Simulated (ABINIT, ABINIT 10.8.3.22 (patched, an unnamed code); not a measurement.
# Quasiparticle gap of K2S (Fm-3m) in ABINIT

How does a plane-wave GW calculation on K2S (Fm-3m) run from the first input to the gap?

Program: ABINIT 10.8.3.22 (patched build). Level of theory: PBE and many-body steps on it, plane waves. Results are calculated unless marked as measured.

Report form: the programs' logs are mostly left out.

## 1. The structure

It takes space group Fm-3m (No. 225, cubic). Conventional cell: a = 7.391 Å, b = 7.391 Å, c = 7.391 Å, α = 90.00°, β = 90.00°, γ = 90.00°. K has 4 S at 3.20 Å nearest. S has 8 K at 3.20 Å nearest. Farther neighbours and most contacts between anions are not listed.

The cell and positions come from the Crystallography Open Database and are kept as given unless a step says otherwise.

## 2. Ground state

This step: ABINIT 10.8.3.22 (patched build); DFT, PBE, plane waves, norm-conserving pseudopotentials.

The ground-state density comes first.

The input, run.abi:

```
acell 3*1.0 Angstrom
rprim 
  -0.000000000000 3.695500000000 3.695500000000
  3.695500000000 -0.000000000000 3.695500000000
  3.695500000000 3.695500000000 -0.000000000000
ntypat 2
znucl 19 16
natom 3
typat 1 1 2
xred 
  0.250000000000 0.250000000000 0.250000000000
  0.750000000000 0.750000000000 0.750000000000
  0.000000000000 0.000000000000 0.000000000000
pp_dirpath "pseudos"
pseudos "K.upf, S.upf"
ecut 33
ngkpt 6 6 6
nshiftk 1
shiftk 0 0 0
kptopt 1
chksymbreak 0
nband 17
occopt 1
tolvrs 1e-10
nstep 60
prtwf 0
optforces 0
optstress 0
indata_prefix "in"
outdata_prefix "out"
tmpdata_prefix "tmp"
```

Started as:

```
$ abinit run.abi > log
```

The job ended after 56 s (1 MPI rank of Arm Neoverse V2, shared host; peak memory 0.13 GiB).

This step gave:

```yaml
total_energy: -1939.2211 eV
gap: 2.395 eV
k_of_the_valence_top: 0.5, 0.5, 0
k_of_the_conduction_bottom: 0, 0, 0
least_direct_gap: 2.597 eV
```

The gap is indirect, with the least direct gap 0.20 eV higher.

## 3. Bands along the symmetry lines

The cheap functional maps the bands first; the places of the edges decide which points the dearer methods must see.

The input, run.abi:

```
acell 3*1.0 Angstrom
rprim 
  -0.000000000000 3.695500000000 3.695500000000
  3.695500000000 -0.000000000000 3.695500000000
  3.695500000000 3.695500000000 -0.000000000000
ntypat 2
znucl 19 16
natom 3
typat 1 1 2
xred 
  0.250000000000 0.250000000000 0.250000000000
  0.750000000000 0.750000000000 0.750000000000
  0.000000000000 0.000000000000 0.000000000000
pp_dirpath "pseudos"
pseudos "K.upf, S.upf"
ecut 33
iscf -2
irdden 1
kptopt 0
nkpt 50
kpt 
  0.00000000 0.00000000 0.00000000
  0.06250000 0.00000000 0.06250000
  0.12500000 0.00000000 0.12500000
  0.18750000 0.00000000 0.18750000
  0.25000000 0.00000000 0.25000000
  0.31250000 0.00000000 0.31250000
  0.37500000 0.00000000 0.37500000
  0.43750000 0.00000000 0.43750000
  0.50000000 0.00000000 0.50000000
  0.51562500 0.03125000 0.51562500
  0.53125000 0.06250000 0.53125000
  0.54687500 0.09375000 0.54687500
  0.56250000 0.12500000 0.56250000
  0.57812500 0.15625000 0.57812500
  0.59375000 0.18750000 0.59375000
  0.60937500 0.21875000 0.60937500
  0.62500000 0.25000000 0.62500000
  0.37500000 0.37500000 0.75000000
  0.32812500 0.32812500 0.65625000
  0.28125000 0.28125000 0.56250000
  0.23437500 0.23437500 0.46875000
  0.18750000 0.18750000 0.37500000
  0.14062500 0.14062500 0.28125000
  0.09375000 0.09375000 0.18750000
  0.04687500 0.04687500 0.09375000
  0.00000000 0.00000000 0.00000000
  0.06250000 0.06250000 0.06250000
  0.12500000 0.12500000 0.12500000
  0.18750000 0.18750000 0.18750000
  0.25000000 0.25000000 0.25000000
  0.31250000 0.31250000 0.31250000
  0.37500000 0.37500000 0.37500000
  0.43750000 0.43750000 0.43750000
  0.50000000 0.50000000 0.50000000
  0.50000000 0.46875000 0.53125000
  0.50000000 0.43750000 0.56250000
  0.50000000 0.40625000 0.59375000
  0.50000000 0.37500000 0.62500000
  0.50000000 0.34375000 0.65625000
  0.50000000 0.31250000 0.68750000
  0.50000000 0.28125000 0.71875000
  0.50000000 0.25000000 0.75000000
  0.50000000 0.21875000 0.71875000
  0.50000000 0.18750000 0.68750000
  0.50000000 0.15625000 0.65625000
  0.50000000 0.12500000 0.62500000
  0.50000000 0.09375000 0.59375000
  0.50000000 0.06250000 0.56250000
  0.50000000 0.03125000 0.53125000
  0.50000000 0.00000000 0.50000000
istwfk *1
nband 19
nbdbuf 2
tolwfr 1e-08
nstep 40
prtwf 0
prtvol 0
indata_prefix "in"
outdata_prefix "out"
tmpdata_prefix "tmp"
```

Started as:

```
$ abinit run.abi > log
```

Elapsed: 2.3 min, on 1 MPI rank; peak memory 0.17 GiB.

This step gave:

```yaml
gap: 2.395 eV
k_of_the_valence_top: 0.5, 0, 0.5
k_of_the_conduction_bottom: 0, 0, 0
least_direct_gap: 2.597 eV
```

The gap is 2.395 eV, as in the run before at this level.

The electronic bands at the labelled points (eV, zero at the top of the highest filled band):

```
    point  band 9  band 10  band 11  band 12  band 13  band 14  band 15  band 16
        Γ   -9.62    -0.20    -0.20    -0.20     2.40     5.47     5.47     7.48
  halfway   -9.48    -0.59    -0.10    -0.10     3.69     5.01     5.93     6.52
        X   -9.37    -0.75     0.00     0.00     3.52     5.30     6.62     6.62
  halfway   -9.37    -0.69    -0.06     0.00     3.57     5.36     6.50     6.65
        U   -9.37    -0.55    -0.21    -0.02     3.74     5.47     6.32     6.72
jump to K   -9.37    -0.55    -0.21    -0.02     3.74     5.47     6.32     6.72
  halfway   -9.48    -0.51    -0.16    -0.12     3.80     5.41     5.57     6.77
        Γ   -9.62    -0.20    -0.20    -0.20     2.40     5.47     5.47     7.48
  halfway   -9.51    -0.49    -0.14    -0.14     3.45     5.58     5.58     6.48
        L   -9.42    -0.62    -0.07    -0.07     4.73     5.04     5.82     5.82
  halfway   -9.39    -0.50    -0.23    -0.04     4.10     5.48     5.98     6.15
        W   -9.37    -0.38    -0.38    -0.01     3.72     5.78     5.78     6.74
  halfway   -9.37    -0.64    -0.11    -0.01     3.61     5.43     6.28     6.83
        X   -9.37    -0.75     0.00     0.00     3.52     5.30     6.62     6.62
```

## 4. Empty states on the mesh, 2×2×2 mesh, 192 bands

The sums over transitions need many empty states on a uniform mesh; this step solves for them.

The input, run.abi:

```
acell 3*1.0 Angstrom
rprim 
  -0.000000000000 3.695500000000 3.695500000000
  3.695500000000 -0.000000000000 3.695500000000
  3.695500000000 3.695500000000 -0.000000000000
ntypat 2
znucl 19 16
natom 3
typat 1 1 2
xred 
  0.250000000000 0.250000000000 0.250000000000
  0.750000000000 0.750000000000 0.750000000000
  0.000000000000 0.000000000000 0.000000000000
pp_dirpath "pseudos"
pseudos "K.upf, S.upf"
ecut 33
ngkpt 2 2 2
nshiftk 1
shiftk 0 0 0
kptopt 1
chksymbreak 0
iscf -2
irdden 1
istwfk *1
nband 192
nbdbuf 16
tolwfr 1e-09
nstep 60
prtvol 0
indata_prefix "in"
outdata_prefix "out"
tmpdata_prefix "tmp"
```

Started as:

```
$ abinit run.abi > log
```

It took 1.8 min on 1 MPI rank; peak memory 0.14 GiB.

This step gave:

```yaml
gap: 2.395 eV
k_of_the_valence_top: 0.5, 0.5, 0
k_of_the_conduction_bottom: 0, 0, 0
least_direct_gap: 2.597 eV
k_points_computed: 3
lowest_point_of_the_top_converged_band_above_the_valence_top: 73.9178 eV
```

On this mesh the gap is 2.395 eV.

## 5. Screening, 2×2×2 mesh, 176 bands, screening to 176.9 eV

The RPA dielectric matrix is built and inverted for each q.

This step: RPA screening on PBE, plane waves, norm-conserving pseudopotentials.

run.abi: that of step 4 with these lines changed.

```diff
@@ -21,10 +21,11 @@
 chksymbreak 0
-iscf -2
-irdden 1
 istwfk *1
-nband 192
-nbdbuf 16
-tolwfr 1e-09
-nstep 60
-prtvol 0
+occopt 1
+irdwfk 1
+optdriver 3
+nband 176
+ecuteps 6.5
+inclvkb 2
+awtr 1
+symchi 1
 indata_prefix "in"
```

Started as:

```
$ abinit run.abi > log
```

It took 39 s on 1 MPI rank; peak memory 0.67 GiB.

Numbers from this step:

```
ε∞ with local fields, on this mesh, along the program's q direction : 3.413
the same without local fields                                       : 4.175
plasma frequency                                                    : 18.11 eV
plane waves in the screening matrix                                 : 537
```

Local fields lower ε∞ by 18 %. On a Γ-centred mesh this coarse the value itself is usually too large, while a short band sum pulls it down.

## 6. Self-energy, 2×2×2 mesh, 176 bands, screening to 176.9 eV

The self-energy is evaluated for the states that the input lists, and the levels follow from it, in one-shot runs by the linearised quasiparticle equation.

This step: G0W0 on PBE, plane waves, norm-conserving pseudopotentials.

run.abi: that of step 5 with these lines changed.

```diff
@@ -24,8 +24,17 @@
 irdwfk 1
-optdriver 3
+optdriver 4
 nband 176
+gwcalctyp 0
+ecutsigx 33
+symsigma 1
+nkptgw 2
+kptgw 
+  0.5000000000 0.5000000000 0.0000000000
+  0.0000000000 0.0000000000 0.0000000000
+bdgw 
+  11 14
+  10 15
 ecuteps 6.5
-inclvkb 2
-awtr 1
-symchi 1
+irdscr 1
+ppmodel 1
 indata_prefix "in"
```

Started as:

```
$ abinit run.abi > log
```

It took 67 s on 1 MPI rank; peak memory 0.73 GiB.

Numbers from this step:

- G0W0 gap on the points computed: 3.896 eV
- starting gap on the mesh: 2.395 eV
- k of the valence top: 0.5, 0.5, 0
- k of the conduction bottom: 0, 0, 0
- Z at the valence top: 0.776
- Z at the conduction bottom: 0.841
- least direct G0W0 gap on the computed points: 4.086 eV

The gap on the mesh goes from 2.40 eV to 3.90 eV, a correction of +1.50 eV.

Limits: finite bands, cutoff and mesh; coarse k mesh. v1 is the top filled band, c1 the lowest empty one. The levels before and after the correction (eV, zero at the valence-band top of each column):

```
           conduction bottom  valence top
Kohn-Sham               2.40         0.00
     G0W0               3.90         0.00
```

```
                       level  energy (eV)
Kohn-Sham  (0.5 0.5 0) v2-v1        0.000
Kohn-Sham     (0.5 0.5 0) c1        3.516
Kohn-Sham     (0.5 0.5 0) c2        5.303
Kohn-Sham            Γ v3-v1       -0.201
Kohn-Sham               Γ c1        2.395
Kohn-Sham            Γ c2-c3        5.467
     G0W0  (0.5 0.5 0) v2-v1        0.000
     G0W0     (0.5 0.5 0) c1        5.015
     G0W0     (0.5 0.5 0) c2        7.578
     G0W0            Γ v3-v1       -0.190
     G0W0               Γ c1        3.896
     G0W0            Γ c2-c3        8.000
```

## 7. Where the time went

Times are wall times on 1 MPI rank of Arm Neoverse V2, shared host, good to a factor of about two.

```
                          step     time  share  memory (GiB)
                  ground state     56 s   14 %          0.13
bands along the symmetry lines  2.3 min   34 %          0.17
      empty states on the mesh  1.8 min   27 %          0.14
                     screening     39 s    9 %          0.67
                   self-energy     67 s   16 %          0.73
```

## 8. Summary of results

```json
{"PBE gap": "2.40 eV, indirect", "G0W0 gap on the mesh": "3.90 eV", "GW settings": "2×2×2 mesh, 176 bands, screening to 176.9 eV, Godby-Needs plasmon pole", "known limits": "not at the basis limit; coarse k mesh"}
```

In words: G0W0 moves the gap on the mesh from 2.40 eV to 3.90 eV (+1.50 eV), with Z of 0.78 and 0.84 at the edges. Local fields lower the RPA ε∞ on this mesh from 4.18 to 3.41; a Γ-centred mesh this coarse tends to raise both, most where the direct gap is narrow, while a short band sum lowers them. Only 2 of the mesh's irreducible points were corrected, so a valley elsewhere could overtake. Bands and cutoff are finite, so the gap is not at the basis limit. The miss can reach some tenths of an eV and take either sign; the mesh is an error of its own. In the G0W0 run levels were corrected at 2 k points alone, so a gap called «on the mesh» is the least over those, and an edge elsewhere would be missed. The 2×2×2 mesh is coarse for this cell, which bears on the long-range parts of exchange and screening.

[Paths, hosts, dates, memory and timing lines, banners, echoed tables and standing remarks are left out of the program output.]

[Logs are printed without paths, hosts, clocks, repeated set-up lines and the standing remarks that a program may print on its own settings, such as how far it seeks lower states.]

[Runs of the session that timed out or met a known fault of the program may be left out.]

[Hosts, paths, dates, database ids (printed as entryN), source tags and the programs' standing remarks are cut or masked in the printed files.]

[G0W0 gaps are taken among the corrected bands and points alone; a level outside them can change the order at an edge.]

[Where the unnamed code stands beside ABINIT at settings called matched, ABINIT's density can come from a denser mesh and the files from another edition; pairs whose starting gaps differed by over 0.03 eV were left out, so agreement reads better than it is.]
